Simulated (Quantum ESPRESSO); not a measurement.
# BAs under biaxial strain, [111] free

How do the gap, the valleys and the masses of BAs change in a film strained to its substrate, grown along [111]? The cell was relaxed beforehand at this level; its volume lies 2.0 % over that of the starting entry.

Main program and level: Quantum ESPRESSO 7.5; DFT PBE, scalar-relativistic, plane waves, PseudoDojo norm-conserving pseudopotentials, table sr-pbe-0.4.1-standard.

### Step 1. Starting point

It takes space group F-43m (No. 216, cubic). Conventional cell: a = 4.809 Å, b = 4.809 Å, c = 4.809 Å, α = 90.00°, β = 90.00°, γ = 90.00°. Nearest to B lie 4 As at 2.08 Å. As has 4 B at 2.08 Å nearest. Farther neighbours are not listed.

### Step 2. Ground state

The ground state of the cell from which the strained cells are made.

Input file scf.in:

```
&control
   calculation = 'scf'
   prefix = 'x'
   outdir = './tmp'
   pseudo_dir = './pseudo'
   tprnfor = .true.
   tstress = .true.
/
&system
   ibrav = 0
   nat = 2
   ntyp = 2
   ecutwfc = 84.0
   occupations = 'fixed'
   nbnd = 11
/
&electrons
   conv_thr = 1.0d-12
   mixing_beta = 0.7
   electron_maxstep = 100
/
ATOMIC_SPECIES
 B      10.8100  B.upf
 As     74.9216  As.upf
CELL_PARAMETERS angstrom
     0.000000000    2.404386757    2.404386757
     2.404386757    0.000000000    2.404386757
     2.404386757    2.404386757    0.000000000
ATOMIC_POSITIONS crystal
 B      0.000000000   0.000000000   0.000000000
 As     0.750000000   0.750000000   0.750000000
K_POINTS automatic
 8 8 8 0 0 0
```

On the command line:

```bash
> OMP_NUM_THREADS=1 mpirun -n 4 pw.x -nk 4 -in scf.in > scf.out
```

The program printed:

```text
Program PWSCF v.7.5

     This program is part of the open-source Quantum ESPRESSO suite
     for quantum simulation of materials; please cite
         "P. Giannozzi et al., J. Phys.:Condens. Matter 21 395502 (2009);
         "P. Giannozzi et al., J. Phys.:Condens. Matter 29 465901 (2017);
         "P. Giannozzi et al., J. Chem. Phys. 152 154105 (2020);
     in publications or presentations arising from this work. More details at

     Message from routine setup:
[...]
Total force =     0.000000     Total SCF correction =     0.000000

     Computing stress (Cartesian axis) and pressure

          total   stress  (Ry/bohr**3)                   (kbar)     P=        0.20
   0.00000134  -0.00000000  -0.00000000            0.20       -0.00       -0.00
  -0.00000000   0.00000134   0.00000000           -0.00        0.20        0.00
  -0.00000000   0.00000000   0.00000134           -0.00        0.00        0.20

     Writing all to output data dir ./tmp/x.save/ :
     XML data file, charge density, pseudopotentials, collected wavefunctions

   JOB DONE.
[key lines of the parts left out:]
!    total energy              =    -218.01914721 Ry
convergence has been achieved in  11 iterations
```

Wall time 7.2 s (4 MPI ranks of Intel Xeon Platinum 8375C at 2.90GHz (Ice Lake), shared host); peak memory 0.08 GiB; 28 s of CPU time.

Numbers from this step:

- free energy: -2966.3016 eV
- energy per atom: -1483.1508 eV
- volume per atom: 13.90 Å³
- pressure: 0.02 GPa
- gap on the ground-state mesh: 1.227 eV

At this level the gap is 1.23 eV on the k-mesh of the self-consistent run, which can miss the band edges.

### Step 3. Cell, strain +0 %

The unstrained member of the series.

Input file relax.in:

```
&control
   calculation = 'relax'
   prefix = 'x'
   outdir = './tmp'
   pseudo_dir = './pseudo'
   tprnfor = .true.
   tstress = .true.
   forc_conv_thr = 1.5d-04
   etot_conv_thr = 1.0d-06
   nstep = 40
/
&system
   ibrav = 0
   nat = 2
   ntyp = 2
   ecutwfc = 84.0
   occupations = 'smearing'
   smearing = 'gaussian'
   degauss = 0.001
/
&electrons
   conv_thr = 1.0d-10
   mixing_beta = 0.7
   electron_maxstep = 100
/
&ions
/
ATOMIC_SPECIES
 B      10.8100  B.upf
 As     74.9216  As.upf
CELL_PARAMETERS angstrom
     0.000094988    2.404481745    2.404481745
     2.404481745    0.000094988    2.404481745
     2.404481745    2.404481745    0.000094988
ATOMIC_POSITIONS crystal
 B      0.000000000   0.000000000   0.000000000
 As     0.750000000   0.750000000   0.750000000
K_POINTS automatic
 8 8 8 0 0 0
```

On the command line:

```bash
> OMP_NUM_THREADS=1 mpirun -n 4 pw.x -nk 4 -in relax.in > relax.out
```

The program printed:

```text
[banner, memory and clock lines left out]
Program PWSCF v.7.5

     Message from routine setup:
     using ibrav=0 with symmetry is DISCOURAGED, use correct ibrav instead

     G-vector sticks info

     bravais-lattice index     =            0
     lattice parameter (alat)  =       6.4259  a.u.
     unit-cell volume          =     187.6140 (a.u.)^3
     number of atoms/cell      =            2
     number of atomic types    =            2
[...]
Gradient error          =      9.6E-06 Ry/Bohr

     bfgs converged in   1 scf cycles and   0 bfgs steps
     (criteria: energy <  1.0E-06 Ry, force <  1.5E-04 Ry/Bohr)

     End of BFGS Geometry Optimization

     Final energy             =    -218.0191472135 Ry
Begin final coordinates

ATOMIC_POSITIONS (crystal)
B                0.0000000000        0.0000000000        0.0000000000
As               0.7500000000        0.7500000000        0.7500000000
End final coordinates

     XML data file, charge density, pseudopotentials, collected wavefunctions
[key lines of the parts left out:]
!    total energy              =    -218.01914721 Ry
the Fermi energy is    11.9990 ev
convergence has been achieved in   8 iterations
```

The job ended after 9.2 s (4 MPI ranks; peak memory 0.08 GiB; 36 s of CPU time).

No atom moved by 0.005 Å in the relaxation.

The pressure is 0.01 GPa.

### Step 4. Band edges, strain +0 %

Central differences along 13 directions give the curvature at each extremum. Two step lengths are used, which the caption names.

Input file bands.in:

```
&control
  verbosity = 'high'
   calculation = 'bands'
   prefix = 'x'
   outdir = './tmp'
   pseudo_dir = './pseudo'
/
&system
  nbnd = 17
   ibrav = 0
   nat = 2
   ntyp = 2
   ecutwfc = 84.0
   occupations = 'smearing'
   smearing = 'gaussian'
   degauss = 0.001
/
&electrons
  diago_full_acc = .true.
  diago_thr_init = 1.0d-9
   conv_thr = 1.0d-10
   mixing_beta = 0.7
   electron_maxstep = 100
/
ATOMIC_SPECIES
 B      10.8100  B.upf
 As     74.9216  As.upf
CELL_PARAMETERS angstrom
     0.000094988    2.404481745    2.404481745
     2.404481745    0.000094988    2.404481745
     2.404481745    2.404481745    0.000094988
ATOMIC_POSITIONS crystal
 B      0.000000000   0.000000000   0.000000000
 As     0.750000000   0.750000000   0.750000000
K_POINTS crystal
 106
  -0.000004789  0.398593162  0.398593162 1
  -0.000004184  0.413900568  0.413900568 1
   0.015302617  0.398593766  0.413900568 1
   0.015302617  0.413900568  0.398593766 1
   0.010819610  0.409417560  0.420241103 1
  -0.010828332  0.409416705  0.398593162 1
   0.010819610  0.420241103  0.409417560 1
  -0.010828332  0.398593162  0.409416705 1
      [... 98 more points cut here ...]
```

On the command line:

```bash
> OMP_NUM_THREADS=1 mpirun -n 4 pw.x -nk 4 -in bands.in > bands.out
```

The program printed:

```text
[banner, memory and clock lines left out]
Program PWSCF v.7.5

     Atomic positions and unit cell read from directory:
     ./tmp/x.save/

     Message from routine setup:
     using ibrav=0 with symmetry is DISCOURAGED, use correct ibrav instead

     G-vector sticks info

     bravais-lattice index     =            0
     lattice parameter (alat)  =       6.4259  a.u.
     unit-cell volume          =     187.6140 (a.u.)^3
     number of atoms/cell      =            2
     number of atomic types    =            2
     number of electrons       =        18.00
[...]
k = 0.5854-0.0000-0.0000 (  2446 PWs)   bands (ev):

   -24.8613 -24.8443 -24.8434 -24.8434 -24.8342  -0.8352   3.5328   7.1974
[...]
29.7763

          k = 0.5637 0.0216-0.0000 (  2444 PWs)   bands (ev):

[...]
30.0263

          k = 0.5637-0.0000 0.0216 (  2444 PWs)   bands (ev):

[...]
30.0263

     [... levels at further points cut ...]
          k = 0.0094-0.0094-0.0094 (  2430 PWs)   bands (ev):

   -24.8568 -24.8568 -24.8568 -24.8393 -24.8393  -4.1910  10.9906  11.0171
    11.0172  14.2972  14.2983  14.2993  15.4755  20.5472  24.0577  24.0577
    25.4127

     XML data file, pseudopotentials, collected wavefunctions
```

Wall time 13 s (4 MPI ranks); peak memory 0.08 GiB.

Principal masses from central differences at 0.008 and 0.03 1/Å; none where several bands meet, where no mass tensor could be fitted or where the gap at the point is too small for a parabola; 0.04 and 0.08 1/Å away from Γ, extrapolated to zero step, since the plane-wave count jumps with k. Band extrema:

```
      band        point  k1      k2      k3  valleys in the zone  degeneracy  E - E_VBM (eV)  direct gap there (eV)  m1 (m_e)  m2 (m_e)  m3 (m_e)  DOS mass of one valley (m_e)  conductivity mass (m_e)  non-parabolicity (1/eV)
conduction  (0,0.4,0.4)   0  0.3986  0.3986                    6           1           1.215                  4.977     0.216     0.216       1.1                         0.371                    0.295                        -
   valence            Γ   0       0       0                    1           3               0                  3.266         -         -         -                             -                        -                        -
```

The gap is 1.215 eV. Spin–orbit coupling, left out, would remix the top valence bands.

### Step 5. Cell, strain -0.5 %

The strain in the plane is imposed. The free axis is adjusted in a few runs until its stress vanishes, with the ions relaxed where symmetry leaves them free; the last run is shown.

relax.in: that of step 3 with these lines changed.

```diff
@@ -31,5 +31,5 @@
 CELL_PARAMETERS angstrom
-     0.000094988    2.404481745    2.404481745
-     2.404481745    0.000094988    2.404481745
-     2.404481745    2.404481745    0.000094988
+     0.009931008    2.402295831    2.402295831
+     2.402295831    0.009931008    2.402295831
+     2.402295831    2.402295831    0.009931008
 ATOMIC_POSITIONS crystal
```

On the command line:

```bash
> OMP_NUM_THREADS=1 mpirun -n 4 pw.x -nk 4 -in relax.in > relax.out
```

The program printed:

```text
[banner, memory and clock lines left out]
Program PWSCF v.7.5

     Message from routine setup:
     using ibrav=0 with symmetry is DISCOURAGED, use correct ibrav instead

     G-vector sticks info

     bravais-lattice index     =            0
     lattice parameter (alat)  =       6.4201  a.u.
     unit-cell volume          =     185.9536 (a.u.)^3
     number of atoms/cell      =            2
     number of atomic types    =            2
[...]
bfgs converged in   3 scf cycles and   2 bfgs steps
     (criteria: energy <  1.0E-06 Ry, force <  1.5E-04 Ry/Bohr)

     End of BFGS Geometry Optimization

     Final energy             =    -218.0190300883 Ry

     File ./tmp/x.bfgs deleted, as requested
Begin final coordinates

ATOMIC_POSITIONS (crystal)
B               -0.0001797456       -0.0001797456       -0.0001797456
As               0.7501797456        0.7501797456        0.7501797456
End final coordinates

     XML data file, charge density, pseudopotentials, collected wavefunctions
[key lines of the parts left out:]
!    total energy              =    -218.01903009 Ry
the Fermi energy is    12.2097 ev
convergence has been achieved in   5 iterations
```

Elapsed: 21 s, on 4 MPI ranks; peak memory 0.1 GiB; 81 s of CPU time.

No atom moved by 0.005 Å in the relaxation.

With a free strain of +0.12 %, built into this cell, the stress on the free axis is gone.

### Step 6. Band edges, strain -0.5 %

Input file bands.in:

```
&control
  verbosity = 'high'
   calculation = 'bands'
   prefix = 'x'
   outdir = './tmp'
   pseudo_dir = './pseudo'
/
&system
  nbnd = 17
   ibrav = 0
   nat = 2
   ntyp = 2
   ecutwfc = 84.0
   occupations = 'smearing'
   smearing = 'gaussian'
   degauss = 0.001
/
&electrons
  diago_full_acc = .true.
  diago_thr_init = 1.0d-9
   conv_thr = 1.0d-10
   mixing_beta = 0.7
   electron_maxstep = 100
/
ATOMIC_SPECIES
 B      10.8100  B.upf
 As     74.9216  As.upf
CELL_PARAMETERS angstrom
     0.009931008    2.402295831    2.402295831
     2.402295831    0.009931008    2.402295831
     2.402295831    2.402295831    0.009931008
ATOMIC_POSITIONS crystal
 B     -0.000179746  -0.000179746  -0.000179746
 As     0.750179746   0.750179746   0.750179746
K_POINTS crystal
 159
   0.000400270 -0.398787780 -0.398787780 1
   0.000463493 -0.383494289 -0.383494289 1
   0.015693760 -0.398724557 -0.383494289 1
   0.015693760 -0.383494289 -0.398724557 1
   0.011259106 -0.387928944 -0.377159518 1
  -0.010369156 -0.388018354 -0.398787780 1
   0.011259106 -0.377159518 -0.387928944 1
  -0.010369156 -0.398787780 -0.388018354 1
      [... 151 more points cut here ...]
```

On the command line:

```bash
> OMP_NUM_THREADS=1 mpirun -n 4 pw.x -nk 4 -in bands.in > bands.out
```

The program printed:

```text
[banner, memory and clock lines left out]
Program PWSCF v.7.5

     Atomic positions and unit cell read from directory:
     ./tmp/x.save/

     Message from routine setup:
     using ibrav=0 with symmetry is DISCOURAGED, use correct ibrav instead

     G-vector sticks info

     bravais-lattice index     =            0
     lattice parameter (alat)  =       6.4201  a.u.
     unit-cell volume          =     185.9536 (a.u.)^3
     number of atoms/cell      =            2
     number of atomic types    =            2
     number of electrons       =        18.00
[...]
k =-0.5438 0.0015 0.0015 (  2417 PWs)   bands (ev):

   -24.7328 -24.7157 -24.7153 -24.7149 -24.7052  -1.1456   4.2070   7.4097
[...]
30.5754

          k =-0.5654 0.0231 0.0015 (  2422 PWs)   bands (ev):

[...]
30.2623

          k =-0.5654 0.0015 0.0231 (  2422 PWs)   bands (ev):

[...]
30.2623

     [... levels at further points cut ...]
          k = 0.0704 0.0205-0.0249 (  2424 PWs)   bands (ev):

   -24.7287 -24.7282 -24.7280 -24.7103 -24.7101  -4.0671  10.6536  10.8932
    11.0334  14.3394  14.7230  14.7582  16.0688  20.9888  23.2420  24.1141
    25.5855

     XML data file, pseudopotentials, collected wavefunctions
```

Wall time 22 s (4 MPI ranks); peak memory 0.1 GiB.

Principal masses from central differences at 0.008 and 0.03 1/Å; none where several bands meet, where no mass tensor could be fitted or where the gap at the point is too small for a parabola; 0.04 and 0.08 1/Å away from Γ, extrapolated to zero step, since the plane-wave count jumps with k; further search points (duplicates, points on the flank of a listed extremum, points without a mass tensor) are left out. Band extrema:

```
      band          point       k1       k2       k3  valleys in the zone  degeneracy  E - E_VBM (eV)  direct gap there (eV)  m1 (m_e)  m2 (m_e)  m3 (m_e)  DOS mass of one valley (m_e)  conductivity mass (m_e)  non-parabolicity (1/eV)
conduction  (0,-0.4,-0.4)  4.00e-4  -0.3988  -0.3988                    6           1           1.189                  4.973     0.205     0.228       1.1                         0.372                    0.295                        -
   valence              Γ        0        0        0                    1           2               0                  3.193         -         -         -                             -                        -                        -
```

The gap is 1.189 eV, -26 meV against the first member of the series.

### Step 7. Cell, strain +0.5 %

relax.in: that of step 5 with these lines changed.

```diff
@@ -31,5 +31,5 @@
 CELL_PARAMETERS angstrom
-     0.009931008    2.402295831    2.402295831
-     2.402295831    0.009931008    2.402295831
-     2.402295831    2.402295831    0.009931008
+    -0.009627046    2.406781645    2.406781645
+     2.406781645   -0.009627046    2.406781645
+     2.406781645    2.406781645   -0.009627046
 ATOMIC_POSITIONS crystal
```

On the command line:

```bash
> OMP_NUM_THREADS=1 mpirun -n 4 pw.x -nk 4 -in relax.in > relax.out
```

The program printed:

```text
[banner, memory and clock lines left out]
Program PWSCF v.7.5

     Message from routine setup:
     using ibrav=0 with symmetry is DISCOURAGED, use correct ibrav instead

     G-vector sticks info

     bravais-lattice index     =            0
     lattice parameter (alat)  =       6.4321  a.u.
     unit-cell volume          =     189.2930 (a.u.)^3
     number of atoms/cell      =            2
     number of atomic types    =            2
[...]
bfgs converged in   3 scf cycles and   2 bfgs steps
     (criteria: energy <  1.0E-06 Ry, force <  1.5E-04 Ry/Bohr)

     End of BFGS Geometry Optimization

     Final energy             =    -218.0190398201 Ry

     File ./tmp/x.bfgs deleted, as requested
Begin final coordinates

ATOMIC_POSITIONS (crystal)
B                0.0001661510        0.0001661510        0.0001661510
As               0.7498338490        0.7498338490        0.7498338490
End final coordinates

     XML data file, charge density, pseudopotentials, collected wavefunctions
[key lines of the parts left out:]
!    total energy              =    -218.01903982 Ry
the Fermi energy is    11.8016 ev
convergence has been achieved in   5 iterations
```

Wall time 18 s (4 MPI ranks); peak memory 0.12 GiB.

Hardly anything moved in the relaxation; the energy changed by under 0.2 meV an atom.

With a free strain of -0.10 %, built into this cell, the stress on the free axis is gone.

### Step 8. Band edges, strain +0.5 %

Input file bands.in:

```
&control
  verbosity = 'high'
   calculation = 'bands'
   prefix = 'x'
   outdir = './tmp'
   pseudo_dir = './pseudo'
/
&system
  nbnd = 17
   ibrav = 0
   nat = 2
   ntyp = 2
   ecutwfc = 84.0
   occupations = 'smearing'
   smearing = 'gaussian'
   degauss = 0.001
/
&electrons
  diago_full_acc = .true.
  diago_thr_init = 1.0d-9
   conv_thr = 1.0d-10
   mixing_beta = 0.7
   electron_maxstep = 100
/
ATOMIC_SPECIES
 B      10.8100  B.upf
 As     74.9216  As.upf
CELL_PARAMETERS angstrom
    -0.009627046    2.406781645    2.406781645
     2.406781645   -0.009627046    2.406781645
     2.406781645    2.406781645   -0.009627046
ATOMIC_POSITIONS crystal
 B      0.000166151   0.000166151   0.000166151
 As     0.749833849   0.749833849   0.749833849
K_POINTS crystal
 106
  -0.000333524 -0.398416039 -0.398416039 1
  -0.000394811 -0.383093991 -0.383093991 1
   0.014988524 -0.398477327 -0.383093991 1
   0.014988524 -0.383093991 -0.398477327 1
   0.010457463 -0.387625052 -0.376747391 1
  -0.011211185 -0.387538378 -0.398416039 1
   0.010457463 -0.376747391 -0.387625052 1
  -0.011211185 -0.398416039 -0.387538378 1
      [... 98 more points cut here ...]
```

On the command line:

```bash
> OMP_NUM_THREADS=1 mpirun -n 4 pw.x -nk 4 -in bands.in > bands.out
```

The program printed:

```text
[banner, memory and clock lines left out]
Program PWSCF v.7.5

     Atomic positions and unit cell read from directory:
     ./tmp/x.save/

     Message from routine setup:
     using ibrav=0 with symmetry is DISCOURAGED, use correct ibrav instead

     G-vector sticks info

     bravais-lattice index     =            0
     lattice parameter (alat)  =       6.4321  a.u.
     unit-cell volume          =     189.2930 (a.u.)^3
     number of atoms/cell      =            2
     number of atomic types    =            2
     number of electrons       =        18.00
[...]
k =-0.5404-0.0014-0.0014 (  2461 PWs)   bands (ev):

   -24.9886 -24.9726 -24.9726 -24.9720 -24.9632  -1.3366   3.9964   7.2008
[...]
30.1164

          k =-0.5621 0.0203-0.0014 (  2453 PWs)   bands (ev):

[...]
29.7855

          k =-0.5621-0.0014 0.0203 (  2453 PWs)   bands (ev):

[...]
29.7855

     [... levels at further points cut ...]
          k = 0.0094-0.0094-0.0094 (  2441 PWs)   bands (ev):

   -24.9848 -24.9847 -24.9842 -24.9678 -24.9678  -4.2527  10.8370  10.8622
    10.9022  14.1155  14.1167  14.2004  15.2298  20.3645  23.8782  23.8804
    25.2254

     XML data file, pseudopotentials, collected wavefunctions
```

Elapsed: 12 s, on 4 MPI ranks; peak memory 0.12 GiB; 46 s of CPU time.

Principal masses from central differences at 0.008 and 0.03 1/Å; none where several bands meet, where no mass tensor could be fitted or where the gap at the point is too small for a parabola; 0.04 and 0.08 1/Å away from Γ, extrapolated to zero step, since the plane-wave count jumps with k; none for the valence maximum, since another band lies close below it and the curvature changes within a few kT or between the two step lengths. Band extrema:

```
      band          point        k1       k2       k3  valleys in the zone  degeneracy  E - E_VBM (eV)  direct gap there (eV)  m1 (m_e)  m2 (m_e)  m3 (m_e)  DOS mass of one valley (m_e)  conductivity mass (m_e)  non-parabolicity (1/eV)
conduction  (0,-0.4,-0.4)  -3.00e-4  -0.3984  -0.3984                    6           1           1.194                  4.919     0.207     0.228       1.1                         0.373                    0.296                        -
   valence              Γ         0        0        0                    1           1               0                  3.198         -         -         -                             -                        -                        -
```

The gap is 1.194 eV, -21 meV against the first member of the series.

(Continued in part 2 of 3.)

[Launcher and loader lines and one remark on files are left out of these logs.]

[Logs are printed without paths, hosts, clocks, repeated set-up lines and the standing remarks that a program may print on its own settings, such as how far it seeks lower states.]

[Hosts, paths, dates, database ids (printed as entryN), source tags and the programs' standing remarks are cut or masked in the printed files.]
